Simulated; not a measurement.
# AgI: hot electrons and the phonons, part 2 of 2

Aim: follow the phonons of AgI as the electron temperature rises. The cell was relaxed beforehand at this level; its volume lies 11.9 % under that of the starting entry.

DFT LDA, scalar-relativistic, plane waves, PAW.

So far. Step 8 (Phonons, smearing width 0.5 eV, width 0.5 eV): Against step 6 (now smearing width 0.5 eV and width 0.5 eV), the free energy moves by -60.8 meV an atom. Step 9 (Self-consistent run, smearing width 0.9 eV, width 0.9 …): Against step 7 (now smearing width 0.9 eV and width 0.9 eV), the free energy moves by -279.5 meV an atom and the pressure goes from -0.13 to 1.44 GPa.

### 11. Dispersion with thermal carriers, carrier screening no

The reference: the carriers enter the force constants, but the long-range dipole term is left unscreened.

This step: DFT LDA, scalar-relativistic, plane waves, PAW.

File input.yaml:

```yaml
crystal:
  lattice:
    - [4.171468169, 0.0, 0.057030102]
    - [0.0, 4.1718588061, 0.0]
    - [-0.080635087, 0.0, 5.8980686156]
  atoms:
    - { symbol: Ag, position: [0.2499930728, 0.25, 0.2500051522] }
    - { symbol: Ag, position: [0.7500069272, 0.75, 0.7499948478] }
    - { symbol: I, position: [0.749995867, 0.75, 0.2499975216] }
    - { symbol: I, position: [0.250004133, 0.25, 0.7500024784] }
kpoints:
  mp_grid: { grid: [8, 8, 6] }
hamiltonian:
  xc: lda
scf:
  occupations: { method: fermi_dirac, width: 0.3 }
  n_extra_bands: 10
output:
  eigenvalues: true
phonons:
  method: dfpt
  qmesh: [2, 2, 2]
  temperatures: { t_max: 1000, t_step: 50 }
  qpath:
    path:
      - [[0.0, 0.0, 0.0], [0.49999995, 0.50000005, 2.0e-08], [0.49999995, 0.50000005, 0.50000002], [0.49999995, 0.0, 0.50000002], [0.0, 0.0, 0.0], [0.0, 0.0, 1.0], [0.24989155, 0.0, 1.00000001]]
      - [[0.75010835, 0.0, 3.0e-08], [0.0, 0.0, 0.0]]
      - [[0.49999995, 0.50000005, 2.0e-08], [0.75010835, 0.2498916, 3.0e-08]]
      - [[0.24989155, 0.2498916, 1.00000001], [0.0, 0.0, 1.0]]
    npoints: 10
```

On the command line:

```sh
$ dft run input.yaml --threads 4 --pin off --max-ram 8192MiB --backend cpu --events-out ev --progress --plain --runs-dir out
```

The job ended after 9.2 min (4 threads of Arm Neoverse V1, shared host; peak memory 1.7 GiB; 36 min of CPU time).

Numbers from this step:

* free energy: -29628.5381 eV
* energy at zero smearing: -29628.4488 eV
* smearing term TS: 0.1784 eV
* energy per atom: -7407.1122 eV
* ε static absent: rigid_motions_undeclared
* lowest on path: 0 cm⁻¹
* zero point energy: 0.05403 eV/cell
* unstable on mesh: no
* share imaginary: 0
* highest frequency: 121.1 cm⁻¹
* mean frequency: 72.6 cm⁻¹
* Debye temperature moment2: 144 K, from the second moment of the spectrum
* log mean frequency: 66.8 cm⁻¹

ε∞:

```
8.75 0.00 0.00
0.00 8.75 0.00
0.00 0.00 8.75
```

Born charge (rows field, columns displacement) (e), principal values of the symmetric part by kind of site:

```
atom  atoms with these values    low  middle   high   mean
 Ag1                        2   1.65    1.66   1.66   1.66
  I3                        2  -1.66   -1.66  -1.65  -1.66
```

In full for I3:

```
-1.66  0.00  0.00
 0.00 -1.66  0.00
 0.00  0.00 -1.65
```

LO-TO term included. Phonon branches along the path, in cm⁻¹:

```
     point  branch 1  branch 2  branch 3  branch 4  branch 9  branch 10  branch 11  branch 12
         Γ         0         0         0        35       100        100        107        121
   halfway        26        29        44        48        90         90        109        111
         X        35        35        35        35       100        100        121        121
   halfway        39        39        50        50       103        103        118        118
         P        45        45        45        45       111        111        111        111
   halfway        45        45        50        50        96         96        114        114
         N        40        40        40        40        95         95        116        116
   halfway        29        32        40        55        86         97        112        113
         Γ         0         0         0        35       100        100        107        121
   halfway        27        27        27        27        90         90         90         90
         M         0         0         0        35       100        100        107        121
   halfway        13        14        30        37        96        101        107        120
         S        24        26        42        48        88        103        107        116
jump to S0        24        26        42        48        88        103        107        116
   halfway        33        37        44        46        93        104        105        110
         Γ         0         0         0        35       100        100        107        121
 jump to X        35        35        35        35       100        100        121        121
   halfway        34        34        38        50        97        103        111        117
         R        26        29        44        48        90         90        109        111
 jump to G        26        29        44        48        90         90        109        111
   halfway        14        17        40        45        93        102        102        118
         M         0         0         0        35       100        100        107        121
```

Tetrahedra on 16 16 12, mean over bins of 1 cm⁻¹. The phonon density of states by wavenumber; read off at these points:

```
wavenumber (cm⁻¹)  phonon density of states (1/cm⁻¹/cell)
              0.5                                  1.0e-5
              3.5                                  2.2e-4
              7.5                                 0.00183
             10.5                                 0.00365
             13.5                                 0.00685
             16.5                                  0.0105
             20.5                                  0.0182
             23.5                                  0.0257
             26.5                                  0.0369
             29.5                                  0.0509
             33.5                                  0.0902
             36.5                                   0.148
             39.5                                   0.181
             43.5                                   0.219
             44.5                                   0.244
             46.5                                   0.144
             48.5                                   0.187
             49.5                                   0.186
             52.5                                   0.128
             56.5                                  0.0327
             59.5                                  0.0421
             62.5                                  0.0697
             65.5                                   0.126
             69.5                                   0.188
             72.5                                   0.132
             75.5                                   0.116
             78.5                                   0.108
             82.5                                   0.162
             85.5                                   0.165
             88.5                                   0.124
             92.5                                   0.148
             93.5                                   0.178
             95.5                                   0.118
             98.5                                   0.111
            101.5                                   0.133
            105.5                                   0.135
            108.5                                   0.123
            111.5                                   0.196
            113.5                                   0.251
            114.5                                   0.185
            118.5                                  0.0250
            121.5                                  1.0e-5
```

Harmonic. Thermo, by row:

```
T (K)  F_vib (meV/atom)  S (J/mol-atom/K)  C_V (J/mol-atom/K)
    0             13.51                 0                   0
   50             10.99             13.06               17.36
  100               0.3             27.17               22.57
  150            -16.37             36.61               23.84
  200            -37.22             43.54               24.31
  250            -61.24             48.99               24.53
  300            -87.83             53.47               24.66
  350            -116.5             57.28               24.73
  400            -147.1             60.59               24.78
  450            -179.3             63.51               24.81
  500            -212.9             66.12               24.84
  550            -247.8             68.49               24.86
  600            -283.8             70.66               24.87
  650              -321             72.65               24.88
  700            -359.1             74.49               24.89
  750            -398.1             76.21               24.89
  800            -438.1             77.81                24.9
  850            -478.8             79.33               24.91
  900            -520.3             80.75               24.91
  950            -562.5             82.09               24.91
 1000            -605.3             83.37               24.91
```

The C_V, S by temperature; values in J/mol-atom/K:

```
temperature (K)   C_V     S
              0     0     0
             50  17.4  13.1
            100  22.6  27.2
            150  23.8  36.6
            200  24.3  43.5
            250  24.5  49.0
            300  24.7  53.5
            350  24.7  57.3
            400  24.8  60.6
            450  24.8  63.5
            500  24.8  66.1
            550  24.9  68.5
            600  24.9  70.7
            650  24.9  72.6
            700  24.9  74.5
            750  24.9  76.2
            800  24.9  77.8
            850  24.9  79.3
            900  24.9  80.7
            950  24.9  82.1
           1000  24.9  83.4
```

No LO-TO term; unit eigenvectors of the mass-weighted matrix. The modes at Γ (shares of kinetic energy by element, %):

```
mode  frequency (cm⁻¹)  Ag %  I %
   1               0.0    46   54
   2               0.0    46   54
   3               0.0    46   54
   4              34.7    66   34
   5              34.7    66   34
   6              51.3    79   21
   7              78.9    54   46
   8              78.9    54   46
   9              79.1    54   46
  10              99.6    34   66
  11              99.6    34   66
  12             121.1    21   79
```

Displacements in mode 5 (34.7 cm⁻¹), the largest set to 1:
```
Ag1  1.00 -0.08  0.01
Ag2 -1.00  0.08 -0.01
I3   0.66 -0.05  0.01
I4  -0.66  0.05 -0.01
```

Displacements in mode 9 (79.1 cm⁻¹), the largest set to 1:
```
Ag1 -0.01  0.00  1.00
Ag2 -0.01  0.00  1.00
I3   0.01  0.00 -0.85
I4   0.01  0.00 -0.85
```

Lowest modes at the softest wavevector of the mesh; phase exp(i q.(R + tau)). Modes at q = (0.000, 0.000, 0.500), with each element's share of the kinetic energy:

```
mode  frequency (cm⁻¹)  Ag %  I %
   1              27.3    59   41
   2              27.3    59   41
   3              27.3    59   41
   4              27.3    59   41
   5              80.2    96    4
   6              80.2    96    4
```

Displacements in mode 1 (27.3 cm⁻¹), the largest set to 1, in the home cell:
```
Ag1 1.00 0.63 0.01
Ag2 0.00 0.02 0.00
I3  0.76 0.48 0.01
I4  0.00 0.02 0.00
```

Displacements in mode 5 (80.2 cm⁻¹), the largest set to 1, in the home cell:
```
Ag1 -0.01  0.00  1.00
Ag2  0.00  0.00  0.00
I3   0.00  0.00  0.18
I4   0.00  0.00  0.00
```

Phonopy on the run's constants, 13x13x9 mesh, Gaussian sigma 2.0 cm⁻¹. Table of modes by wavenumber; read off at these points; values in 1/cm⁻¹/cell:

```
wavenumber (cm⁻¹)       Ag        I
             -5.0   4.4e-6   1.4e-5
              0.0   1.8e-4   2.1e-4
              5.0   3.1e-4   3.7e-4
             10.0   0.0018  0.00213
             15.0  0.00420  0.00503
             20.0  0.00767  0.00896
             25.0   0.0150   0.0174
             30.0   0.0279   0.0308
             35.0   0.0613   0.0590
             40.0   0.0860    0.103
             41.9   0.0884    0.116
             42.8   0.0873    0.117
             45.0   0.0810    0.107
             50.0   0.0826   0.0768
             55.0   0.0416   0.0317
             60.0   0.0386   0.0136
             65.0   0.0859   0.0213
             70.0    0.122   0.0319
             75.0   0.0863   0.0349
             80.0   0.0890   0.0536
             85.0   0.0959   0.0547
             90.0   0.0771   0.0561
             95.0   0.0692   0.0622
            100.0   0.0432   0.0778
            105.0   0.0360   0.0971
            110.0   0.0306    0.123
            112.9   0.0295    0.155
            115.0   0.0204    0.117
            120.0  0.00357   0.0144
            125.0   6.3e-5   2.4e-4
            130.0        0        0
```

Harmonic mean-square displacement, third of the trace. U eq, by row:

```
T (K)  Ag1 U_eq (Å²)  Ag2 U_eq (Å²)  I3 U_eq (Å²)  I4 U_eq (Å²)
    0        0.00265        0.00265       0.00216       0.00216
  100        0.00816        0.00816       0.00688       0.00688
  300        0.02351        0.02351       0.01982       0.01982
  600        0.04683        0.04683       0.03949       0.03949
```

U (Cartesian) at 300 K (Å²), principal values of the symmetric part by kind of site:

```
atom  atoms with these values     low  middle    high    mean
 Ag1                        2  0.0232  0.0237  0.0237  0.0235
  I3                        2  0.0182  0.0206  0.0206  0.0198
```

In full for I3:

```
0.0206 0.0000 0.0000
0.0000 0.0206 0.0000
0.0000 0.0000 0.0182
```

Transverse modes. Infrared lines, with heights relative to the strongest:

```
position (cm⁻¹)  lines merged  IR intensity ((D/A)^2/amu), degenerate modes summed, relative
             35             1                                                            0.0
             51             1                                                            0.0
             79             2                                                            100
            100             1                                                            0.0
            121             1                                                            0.0
```

The ε∞ is isotropic, 8.75. Mean Born charge (rows field, columns displacement): Ag1 1.66, I3 -1.66 e.

### 12. Dispersion with thermal carriers, carrier screening yes

input.yaml, as its differences from that of step 11:

```diff
@@ -30 +30,2 @@
     npoints: 10
+  carrier_screening: true
```

It took 11 min on 4 threads; peak memory 1.9 GiB; 41 min of CPU time.

This step gave:

```yaml
zero_point_energy: 0.05394 eV/cell
mean_frequency: 72.4 cm⁻¹
debye_temperature_moment2: 143 K, from the second moment of the spectrum
log_mean_frequency: 66.7 cm⁻¹
```

### 13. Phonons, smearing width 0.9 eV, width 0.9 eV

A run of this session that gave no result, listed at the end.

input.yaml, the sections that differ from step 12:

```yaml
scf:
  occupations: { method: fermi_dirac, width: 0.9 }
  n_extra_bands: 10
phonons:
  method: dfpt
# crystal, kpoints, hamiltonian, output: as in step 12
```

Wall time 11 s (4 threads); peak memory 0.69 GiB.

The run ended with an error after its SCF cycle had converged; no result of it is taken.

### 14. What came out

```
Fermi-Dirac width x as an electron temperature (eV), first and last : 0.05 and 0.9
electron temperature (K), first and last                            : 580 and 10444
pressure change (GPa), first and last                               : -0.025 and 1.437
gap between the band sets (eV), first and last                      : 0.1569 and 0.2583
Fermi level - valence top (eV), first and last                      : 0.1305 and 1.088
```

What this shows: At the last point the carriers raise the mean pressure on the clamped cell by 1.4 GPa. Frequencies are ranked by size, not followed by pattern, so where modes cross a single mode can soften far more than these figures show. Members whose phonon run failed have blanks; those runs are listed at the end. In the members of the series only the zone centre was solved for the phonons. The ions stay cold while the electrons are hot. Spin–orbit coupling is left out, which can shift and split bands of the heavier elements. The relaxation ended in space group Fm-3m.

[Launcher and loader lines and one remark on files are left out of these logs.]

[Logs are printed without paths, hosts, clocks, repeated set-up lines and the standing remarks that a program may print on its own settings, such as how far it seeks lower states.]

[Hosts, paths, dates, database ids (printed as entryN), source tags and the programs' standing remarks are cut or masked in the printed files.]
